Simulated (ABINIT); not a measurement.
# MgO (P6_3mc): G0W0 with ABINIT, start to end, part 2 of 3

Wanted: ground state, empty states, screening and self-energy for MgO (P6_3mc).

ABINIT 10.8.3; LDA and many-body steps on it, plane waves. Known limits of the many-body steps: not at the basis limit; coarse k mesh.

So far. Step 2 (Ground state): The gap is direct, at Γ.

**3. Bands along the symmetry lines**

Level of this step: DFT, LDA, plane waves, norm-conserving pseudopotentials (ABINIT).

The cheap functional maps the bands first; the places of the edges decide which points the dearer methods must see.

File run.abi:

```
acell 3*1.0 Angstrom
rprim 
  3.307786986490 0.000000000027 0.000000000000
  -1.653893493269 2.864627560595 0.000000000000
  0.000000000000 0.000000000000 4.982881670000
ntypat 2
znucl 12 8
natom 4
typat 1 1 2 2
xred 
  0.333333333333 0.666666666667 0.002159740000
  0.666666666667 0.333333333333 0.502159740000
  0.333333333333 0.666666666667 0.402440260000
  0.666666666667 0.333333333333 0.902440260000
pp_dirpath "pseudos"
pseudos "Mg.upf, O.upf"
ecut 38
iscf -2
irdden 1
kptopt 0
nkpt 75
kpt 
  0.00000000 0.00000000 0.00000000
  0.06250000 0.00000000 0.00000000
  0.12500000 0.00000000 0.00000000
  0.18750000 0.00000000 0.00000000
  0.25000000 0.00000000 0.00000000
  0.31250000 0.00000000 0.00000000
  0.37500000 0.00000000 0.00000000
  0.43750000 0.00000000 0.00000000
  0.50000000 0.00000000 0.00000000
  0.47916667 0.04166667 0.00000000
  0.45833333 0.08333333 0.00000000
  0.43750000 0.12500000 0.00000000
  0.41666666 0.16666666 0.00000000
  0.39583333 0.20833333 0.00000000
  0.37500000 0.25000000 0.00000000
  0.35416666 0.29166666 0.00000000
  0.33333333 0.33333333 0.00000000
  0.29166666 0.29166666 0.00000000
  0.25000000 0.25000000 0.00000000
  0.20833333 0.20833333 0.00000000
  0.16666666 0.16666666 0.00000000
  0.12500000 0.12500000 0.00000000
  0.08333333 0.08333333 0.00000000
  0.04166667 0.04166667 0.00000000
  0.00000000 0.00000000 0.00000000
  0.00000000 0.00000000 0.06250000
  0.00000000 0.00000000 0.12500000
  0.00000000 0.00000000 0.18750000
  0.00000000 0.00000000 0.25000000
  0.00000000 0.00000000 0.31250000
  0.00000000 0.00000000 0.37500000
  0.00000000 0.00000000 0.43750000
  0.00000000 0.00000000 0.50000000
  0.06250000 0.00000000 0.50000000
  0.12500000 0.00000000 0.50000000
  0.18750000 0.00000000 0.50000000
  0.25000000 0.00000000 0.50000000
  0.31250000 0.00000000 0.50000000
  0.37500000 0.00000000 0.50000000
  0.43750000 0.00000000 0.50000000
  0.50000000 0.00000000 0.50000000
  0.47916667 0.04166667 0.50000000
  0.45833333 0.08333333 0.50000000
  0.43750000 0.12500000 0.50000000
  0.41666666 0.16666666 0.50000000
  0.39583333 0.20833333 0.50000000
  0.37500000 0.25000000 0.50000000
  0.35416666 0.29166666 0.50000000
  0.33333333 0.33333333 0.50000000
  0.29166666 0.29166666 0.50000000
  0.25000000 0.25000000 0.50000000
  0.20833333 0.20833333 0.50000000
  0.16666666 0.16666666 0.50000000
  0.12500000 0.12500000 0.50000000
  0.08333333 0.08333333 0.50000000
  0.04166667 0.04166667 0.50000000
  0.00000000 0.00000000 0.50000000
  0.50000000 0.00000000 0.50000000
  0.50000000 0.00000000 0.43750000
  0.50000000 0.00000000 0.37500000
  0.50000000 0.00000000 0.31250000
  0.50000000 0.00000000 0.25000000
  0.50000000 0.00000000 0.18750000
  0.50000000 0.00000000 0.12500000
  0.50000000 0.00000000 0.06250000
  0.50000000 -0.00000000 0.00000000
  0.33333333 0.33333333 0.50000000
  0.33333333 0.33333333 0.43750000
  0.33333333 0.33333333 0.37500000
  0.33333333 0.33333333 0.31250000
  0.33333333 0.33333333 0.25000000
  0.33333333 0.33333333 0.18750000
  0.33333333 0.33333333 0.12500000
  0.33333333 0.33333333 0.06250000
  0.33333333 0.33333333 0.00000000
istwfk *1
nband 27
nbdbuf 6
tolwfr 1e-07
nstep 50
prtwf 0
prtvol 0
indata_prefix "in"
outdata_prefix "out"
tmpdata_prefix "tmp"
```

Run with:

```sh
OMP_NUM_THREADS=1 mpirun -n 4 abinit run.abi > log
```

Numbers of over 12 decimals in the logs are rounded to 6 here.

The program printed:

```text
.Version 10.8.3 of ABINIT. v10.8.2 released Aug 2026.

 Symmetries : space group P6_3 m c (#186); Bravais hP (primitive hexag.)
[... echo of the input left out ...]
== DATASET  1 ==================================================================
-   mpi_nproc: 4, omp_nthreads: 1 (-1 if OMP is not activated)

--- !DatasetInfo
iteration_state: {dtset: 1, }
dimensions: {natom: 4, nkpt: 75, mband: 27, nsppol: 1, nspinor: 1, nspden: 1, mpw: 3594, }
cutoff_energies: {ecut:  38.0, pawecutdg:  -1.0, }
electrons: {nelect:   3.20000000E+01, charge:   0.00000000E+00, occopt:   1.00000000E+00, tsmear:   1.00000000E-02, }

 Real(R)+Recip(G) space primitive vectors, cartesian coordinates (Bohr,Bohr^-1):
 R(1)=  6.2508115  0.0000000  0.0000000  G(1)=  0.1599792  0.0923641  0.0000000
 R(2)= -3.1254057  5.4133615  0.0000000  G(2)=  0.0000000  0.1847281  0.0000000
 R(3)=  0.0000000  0.0000000  9.4162817  G(3)=  0.0000000  0.0000000  0.1061990
 Unit cell volume ucvol=  3.1862722E+02 bohr^3
 Angles (23,13,12)=  9.00000000E+01  9.00000000E+01  1.20000000E+02 degrees

 getcut: wavevector=  0.0000  0.0000  0.0000  ngfft=  36  36  54
         ecut(hartree)=     38.000   => boxcut(ratio)=   2.06660

--- Pseudopotential description ------------------------------------------------
- Mg Generated using ONCVPSP code by D. R. Hamann
- 12.00000  10.00000  180309                  znucl, zion, pspdat
12 -1012 1 -1 1510                            pspcod,pspxc,lmax,lloc,mmax
     nproj     2     2     0
  pspatm : epsatm=    9.23542517
         --- l  ekb(1:nproj) -->
             0    2.239033   -0.828749
             1   -6.545315   -2.523783
 pspatm: atomic psp has been read  and splines computed

- O Generated using ONCVPSP code by D. R. Hamann
-  8.00000   6.00000  201201                  znucl, zion, pspdat
12 -1012 2 -1 926                             pspcod,pspxc,lmax,lloc,mmax
     nproj     2     2     1
  pspatm : epsatm=    6.27558587
         --- l  ekb(1:nproj) -->
             0    6.026028    0.816167
[...]
2   -1.033686
 pspatm: atomic psp has been read  and splines computed

--------------------------------------------------------------------------------

================================================================================
 prteigrs : about to open file out_EIG
 Non-SCF case, kpt    1 (  0.00000  0.00000  0.00000), residuals and eigenvalues=
  9.10E-08  7.87E-08  8.83E-09  3.23E-08  8.89E-09  5.60E-08  1.13E-08  3.69E-08
  7.84E-08  2.51E-08  1.11E-08  2.60E-08  4.35E-08  1.10E-08  4.75E-08  3.28E-08
  3.87E-08  3.53E-08  8.27E-08  1.74E-08  2.85E-08  5.73E-08  4.07E-08  6.02E-07
[...]
-2.5396E+00 -2.5394E+00 -1.3452E+00 -1.3434E+00 -1.3431E+00 -1.3431E+00
 -1.3427E+00 -1.3427E+00 -5.1235E-01 -4.8025E-01 -4.9235E-02  4.3958E-02
  4.3958E-02  5.6670E-02  5.6670E-02  7.3064E-02  1.9725E-01  3.7936E-01
[...]
Non-SCF case, kpt    3 (  0.12500  0.00000  0.00000), residuals and eigenvalues=
[...]
Non-SCF case, kpt   74 (  0.33333  0.33333  0.06250), residuals and eigenvalues=
[...]
Non-SCF case, kpt   75 (  0.33333  0.33333  0.00000), residuals and eigenvalues=
[...]
-4.8321E-05  2.4929E-02  2.7632E-02  2.7633E-02  3.7140E-01  3.7434E-01
  4.3915E-01  4.3915E-01  5.4861E-01  5.4861E-01  5.4944E-01  6.8507E-01
[...]
--- !ResultsGS
iteration_state: {dtset: 1, }
comment   : Summary of ground state results
lattice_vectors:
- [  6.2508115,   0.0000000,   0.0000000, ]
- [ -3.1254057,   5.4133615,   0.0000000, ]
- [  0.0000000,   0.0000000,   9.4162817, ]
lattice_lengths: [   6.25081,    6.25081,    9.41628, ]
lattice_angles: [ 90.000,  90.000, 120.000, ] # degrees, (23, 13, 12)
lattice_volume:   3.1862722E+02
convergence: {deltae:  0.000E+00, res2:  0.000E+00, residm:  9.971E-08, diffor:  0.000E+00, }
etotal    :  -1.51813250E+02
entropy   :   0.00000000E+00
fermie    :   7.30644150E-02
cartesian_stress_tensor: null
pressure_GPa: null
xred      :
- [  3.3333E-01,   6.6667E-01,   2.1597E-03, Mg]
- [  6.6667E-01,   3.3333E-01,   5.0216E-01, Mg]
- [  3.3333E-01,   6.6667E-01,   4.0244E-01,  O]
- [  6.6667E-01,   3.3333E-01,   9.0244E-01,  O]
cartesian_forces: null
force_length_stats: {min: null, max: null, mean: null, }

 Integrated electronic density in atomic spheres:
 ------------------------------------------------
 Atom  Sphere_radius  Integrated_density
[...]
================================================================================

 ----iterations are completed or convergence reached----

 Mean square residual over all n,k,spin=   39.725E-09; max=  99.706E-09
 reduced coordinates (array xred) for    4 atoms
[...]
cartesian coordinates (angstrom) at end:
    1     -1.6e-11     1.909752     0.010762
    2      1.653893     0.954876     2.502203
    3     -1.6e-11     1.909752     2.005312
    4      1.653893     0.954876     4.496753
 length scales=  1.889726125908  1.889726125908  1.889726125908 bohr
              =  1.000000000000  1.000000000000  1.000000000000 angstroms
 prteigrs : about to open file out_EIG
 Eigenvalues (hartree) for nkpt=  75  k points:
 kpt#   1, nband= 27, wtk=  1.00000, kpt=  0.0000  0.0000  0.0000 (reduced coord)
[...]
kpt#   2, nband= 27, wtk=  1.00000, kpt=  0.0625  0.0000  0.0000 (reduced coord)
[...]
kpt#   3, nband= 27, wtk=  1.00000, kpt=  0.1250  0.0000  0.0000 (reduced coord)
[...]
kpt#  74, nband= 27, wtk=  1.00000, kpt=  0.3333  0.3333  0.0625 (reduced coord)
[...]
0.68710    0.84129    0.90503
 kpt#  75, nband= 27, wtk=  1.00000, kpt=  0.3333  0.3333  0.0000 (reduced coord)
[...]
-0.47967   -0.47967   -0.03036   -0.00005   -0.00005    0.02493    0.02763    0.02763
   0.37140    0.37434    0.43915    0.43915    0.54861    0.54861    0.54944    0.68507
   0.68507    0.84708    0.90856

== END DATASET(S) ==============================================================
================================================================================

 -outvars: echo values of variables after computation  --------
            nband          27
             nkpt          75
          spgroup         186
 [... the other variables as echoed above ...]

 Calculation completed.
```

Wall time 21 s (4 MPI ranks of Arm Neoverse V1, shared host); peak memory 0.36 GiB.

Numbers from this step:

```yaml
gap: 3.379 eV
k_of_the_valence_top: 0, 0, 0
k_of_the_conduction_bottom: 0, 0, 0
least_direct_gap: 3.379 eV
```

The gap is 3.379 eV, as in the run before at this level.

Electronic bands along the path, in eV, zero at the top of the highest filled band:

| point | band 13 | band 14 | band 15 | band 16 | band 17 | band 18 | band 19 | band 20 |
| --- | --- | --- | --- | --- | --- | --- | --- | --- |
| Γ | -0.79 | -0.45 | -0.45 | 0.00 | 3.38 | 8.33 | 10.16 | 13.87 |
| halfway | -1.52 | -1.10 | -0.46 | -0.25 | 5.46 | 9.14 | 9.85 | 11.00 |
| M | -1.79 | -1.33 | -0.85 | -0.52 | 7.60 | 7.93 | 9.06 | 10.56 |
| halfway | -1.73 | -1.58 | -0.94 | -0.87 | 7.87 | 8.16 | 9.25 | 10.51 |
| K | -1.99 | -1.31 | -1.24 | -1.24 | 8.12 | 8.20 | 9.96 | 9.96 |
| halfway | -1.83 | -1.08 | -0.65 | -0.33 | 5.95 | 9.01 | 10.24 | 10.51 |
| Γ | -0.79 | -0.45 | -0.45 | 0.00 | 3.38 | 8.33 | 10.16 | 13.87 |
| halfway | -0.74 | -0.74 | -0.50 | -0.50 | 4.27 | 7.43 | 11.13 | 13.92 |
| A | -0.62 | -0.62 | -0.62 | -0.62 | 5.87 | 5.87 | 12.99 | 12.99 |
| halfway | -0.82 | -0.82 | -0.79 | -0.79 | 6.78 | 6.78 | 11.37 | 11.37 |
| L | -0.95 | -0.95 | -0.73 | -0.73 | 7.21 | 7.21 | 10.62 | 10.62 |
| halfway | -1.56 | -1.56 | -0.48 | -0.48 | 7.68 | 7.68 | 10.32 | 10.32 |
| H | -2.15 | -2.15 | -0.39 | -0.39 | 8.31 | 8.31 | 9.75 | 9.75 |
| halfway | -1.09 | -1.09 | -0.65 | -0.65 | 7.02 | 7.02 | 11.12 | 11.12 |
| A | -0.62 | -0.62 | -0.62 | -0.62 | 5.87 | 5.87 | 12.99 | 12.99 |
| jump to L | -0.95 | -0.95 | -0.73 | -0.73 | 7.21 | 7.21 | 10.62 | 10.62 |
| halfway | -1.37 | -1.22 | -0.66 | -0.59 | 7.30 | 7.50 | 9.98 | 10.64 |
| M | -1.79 | -1.33 | -0.85 | -0.52 | 7.60 | 7.93 | 9.06 | 10.56 |
| jump to H | -2.15 | -2.15 | -0.39 | -0.39 | 8.31 | 8.31 | 9.75 | 9.75 |
| halfway | -2.43 | -1.58 | -0.73 | -0.73 | 8.19 | 8.29 | 9.86 | 9.86 |
| K | -1.99 | -1.31 | -1.24 | -1.24 | 8.12 | 8.20 | 9.96 | 9.96 |

The electronic bands as a text plot (rows in eV, shown from -8.0 to 9.4 only):

```
    9.0 | +++++++++     +++++                               +
    8.3 |+    ++ +++++++     +++              +++            ++++
    7.6 |      ++++    +        +         ++++   ++     +++++
    6.8 |     +         +        +   +++++         ++   ++
    6.1 |    +           +        +++                +++
    5.4 |   +             +      +
    4.7 |  +
    3.9 | +                +++ ++
    3.2 |+                    +
    2.5 |
    1.8 |
    1.1 |
    0.3 |*                   **
   -0.4 |**********    ***************   **********************
   -1.1 |*************************   ********     ****  *****  **
   -1.8 |  ****************       ***        *****    **   **** *
   -2.6 |   *** **  *******      *   ***     *********   ********
   -3.3 |***   *****       ******       *****           *****
   -4.0 |
   -4.7 |
   -5.5 |
   -6.2 |
   -6.9 |
   -7.6 |
         Γ      M    K        Γ   A       L    H       A|L M|H  K
```

**4. Empty states on the mesh, 3×3×4 mesh, 881 bands**

The sums over transitions need many empty states on a uniform mesh; this step solves for them.

File run.abi:

```
acell 3*1.0 Angstrom
rprim 
  3.307786986490 0.000000000027 0.000000000000
  -1.653893493269 2.864627560595 0.000000000000
  0.000000000000 0.000000000000 4.982881670000
ntypat 2
znucl 12 8
natom 4
typat 1 1 2 2
xred 
  0.333333333333 0.666666666667 0.002159740000
  0.666666666667 0.333333333333 0.502159740000
  0.333333333333 0.666666666667 0.402440260000
  0.666666666667 0.333333333333 0.902440260000
pp_dirpath "pseudos"
pseudos "Mg.upf, O.upf"
ecut 38
ngkpt 3 3 4
nshiftk 1
shiftk 0 0 0
kptopt 1
chksymbreak 0
irdden 1
istwfk *1
nband 881
prtvol 0
optdriver 6
gwr_task "HDIAGO"
paral_kgb 0
occopt 1
indata_prefix "in"
outdata_prefix "out"
tmpdata_prefix "tmp"
```

The program printed:

```text
[banner, memory and clock lines left out]
.Version 10.8.3 of ABINIT. v10.8.2 released Aug 2026.

 Symmetries : space group P6_3 m c (#186); Bravais hP (primitive hexag.)
[... echo of the input left out ...]
== DATASET  1 ==================================================================
-   mpi_nproc: 4, omp_nthreads: 1 (-1 if OMP is not activated)

--- !DatasetInfo
iteration_state: {dtset: 1, }
dimensions: {natom: 4, nkpt: 9, mband: 881, nsppol: 1, nspinor: 1, nspden: 1, mpw: 3588, }
cutoff_energies: {ecut:  38.0, pawecutdg:  -1.0, }
electrons: {nelect:   3.20000000E+01, charge:   0.00000000E+00, occopt:   1.00000000E+00, tsmear:   1.00000000E-02, }

.Using double precision arithmetic; gwpc =  8

- Reading GS density from: in_DEN

--- Pseudopotential description ------------------------------------------------
- Mg Generated using ONCVPSP code by D. R. Hamann
- 12.00000  10.00000  180309                  znucl, zion, pspdat
12 -1012 1 -1 1510                            pspcod,pspxc,lmax,lloc,mmax
     nproj     2     2     0
  pspatm : epsatm=    9.23542517
         --- l  ekb(1:nproj) -->
             0    2.239033   -0.828749
             1   -6.545315   -2.523783
 pspatm: atomic psp has been read  and splines computed

- O Generated using ONCVPSP code by D. R. Hamann
-  8.00000   6.00000  201201                  znucl, zion, pspdat
12 -1012 2 -1 926                             pspcod,pspxc,lmax,lloc,mmax
     nproj     2     2     1
  pspatm : epsatm=    6.27558587
         --- l  ekb(1:nproj) -->
             0    6.026028    0.816167
             1   -4.798959   -1.172522
             2   -1.033686
 pspatm: atomic psp has been read  and splines computed

   9.92704707E+02                                ecore*ucvol(ha*bohr**3)

 Total charge density [el/Bohr^3]
)     Maximum=    3.3707E+00  at reduced coord.    0.7222    0.3889    0.5185
)     Minimum=    3.4395E-03  at reduced coord.    0.0000    0.0000    0.1667
   Integrated=    3.2000E+01

 === KS gaps after direct diagonalization ===
 Direct band gap semiconductor
 Fundamental gap:     3.379 (eV)
   VBM:     1.988 (eV) at k: [ 0.0000E+00,  0.0000E+00,  0.0000E+00]
   CBM:     5.367 (eV) at k: [ 0.0000E+00,  0.0000E+00,  0.0000E+00]
 Direct gap:         3.379 (eV) at k: [ 0.0000E+00,  0.0000E+00,  0.0000E+00]

== END DATASET(S) ==============================================================

 -outvars: echo values of variables after computation  --------
           etotal      0.0000000000E+00
            nband         881
             nkpt           9
          spgroup         186
 [... the other variables as echoed above ...]

 Calculation completed.
```

Elapsed: 1.9 min, on 4 MPI ranks; peak memory 3.1 GiB; 7.7 min of CPU time.

Numbers from this step:

| Quantity | Value |
| --- | --- |
| gap | 3.379 eV |
| k of the valence top | 0, 0, 0 |
| k of the conduction bottom | 0, 0, 0 |
| least direct gap | 3.379 eV |
| k points computed | 9 |
| lowest point of the top converged band, above the valence top | 385.2479 eV |

On this mesh the gap is 3.379 eV.

**5. Screening, 3×3×4 mesh, 606 bands, screening to 390.5 eV**

The RPA dielectric matrix is built and inverted for each q.

This step: RPA screening on LDA, plane waves, norm-conserving pseudopotentials.

Edit run.abi of step 4 so:

```diff
@@ -22,10 +22,11 @@
 chksymbreak 0
-irdden 1
 istwfk *1
-nband 881
-prtvol 0
-optdriver 6
-gwr_task "HDIAGO"
-paral_kgb 0
 occopt 1
+irdwfk 1
+optdriver 3
+nband 606
+ecuteps 14.35
+inclvkb 2
+awtr 1
+symchi 1
 indata_prefix "in"
```

The program printed:

```text
.Version 10.8.3 of ABINIT. v10.8.2 released Aug 2026.

 Symmetries : space group P6_3 m c (#186); Bravais hP (primitive hexag.)
[... echo of the input left out ...]
== DATASET  1 ==================================================================
-   mpi_nproc: 4, omp_nthreads: 1 (-1 if OMP is not activated)

--- !DatasetInfo
iteration_state: {dtset: 1, }
dimensions: {natom: 4, nkpt: 9, mband: 606, nsppol: 1, nspinor: 1, nspden: 1, mpw: 3588, }
cutoff_energies: {ecut:  38.0, pawecutdg:  -1.0, }
electrons: {nelect:   3.20000000E+01, charge:   0.00000000E+00, occopt:   1.00000000E+00, tsmear:   1.00000000E-02, }

 SCREENING: Calculation of the susceptibility and dielectric matrices

 Based on a program developped by R.W. Godby, V. Olevano, G. Onida, and L. Reining.
 Incorporated in ABINIT by V. Olevano, G.-M. Rignanese, and M. Torrent.
.Using double precision arithmetic ; gwpc =  8

[... cell and pseudopotentials left out ...]
--------------------------------------------------------------------------------

 ==== K-mesh for the wavefunctions ====
 Number of points in the irreducible wedge :     9
[... list of points left out ...]
 Together with 12 symmetry operations and time-reversal symmetry
 yields    36 points in the full Brillouin Zone.

 ==== Q-mesh for the screening function ====
 Number of points in the irreducible wedge :     9
[... list of points left out ...]
 Together with 12 symmetry operations and time-reversal symmetry
 yields    36 points in the full Brillouin Zone.

 setmesh: FFT mesh size selected  =    30x   30x   48
          total number of points  =        43200

 vcoul_init : cutoff-mode = AUXILIARY_FUNCTION
 q-points for optical limit:   1
     1)      0.000010    0.000020    0.000030

- screening: taking advantage of time-reversal symmetry
- Maximum band index for partially occupied states nbvw = 16
- Remaining bands to be divided among processors   nbcw = 590
- Number of bands treated by each node ~147

 Number of electrons calculated from density =   32.0000; Expected =   32.0000
 average of density, n =  0.100431
 r_s =    1.3346
 omega_plasma =   30.5696 [eV]

 calculating chi0 at frequencies [eV] :
  1    0.000000E+00    0.000000E+00
  2    0.000000E+00    3.056956E+01

--------------------------------------------------------------------------------
  q-point number  1        q = ( 0.000000, 0.000000, 0.000000) [r.l.u.]
--------------------------------------------------------------------------------
[... chi0 elements left out ...]
 For q-point:  0.000010 0.000020 0.000030
  dielectric constant =   3.0816
  dielectric constant without local fields =   3.3386

  Average fulfillment of the sum rule on Im[epsilon] for q-point    1 :     97.96  [%]
[... wings left out ...]
  q-point number  2        q = ( 0.333333, 0.000000, 0.000000) [r.l.u.]
--------------------------------------------------------------------------------
[... chi0 elements left out ...]
  Average fulfillment of the sum rule on Im[epsilon] for q-point    2 :    100.45  [%]

 [... 7 further q-points ...]
```

Elapsed: 16 min, on 4 MPI ranks; peak memory 4.7 GiB; 63 min of CPU time.

This step gave:

| Item | Value |
| --- | --- |
| ε∞ with local fields, on this mesh, along the program's q direction | 3.082 |
| the same without local fields | 3.339 |
| plasma frequency | 30.57 eV |
| plane waves in the screening matrix | 845 |

Local fields lower ε∞ by 8 %. On a Γ-centred mesh this coarse the value itself is usually too large, while a short band sum pulls it down.

(Part 2 of 3 ends here.)

[Paths, hosts, dates, memory and timing lines, banners, echoed tables and standing remarks are left out of the program output.]

[Logs are printed without paths, hosts, clocks, repeated set-up lines and the standing remarks that a program may print on its own settings, such as how far it seeks lower states.]

[Runs of the session that timed out or met a known fault of the program may be left out.]

[Hosts, paths, dates, database ids (printed as entryN), source tags and the programs' standing remarks are cut or masked in the printed files.]

[G0W0 gaps are taken among the corrected bands and points alone; a level outside them can change the order at an edge.]

[Where the unnamed code stands beside ABINIT at settings called matched, ABINIT's density can come from a denser mesh and the files from another edition; pairs whose starting gaps differed by over 0.03 eV were left out, so agreement reads better than it is.]
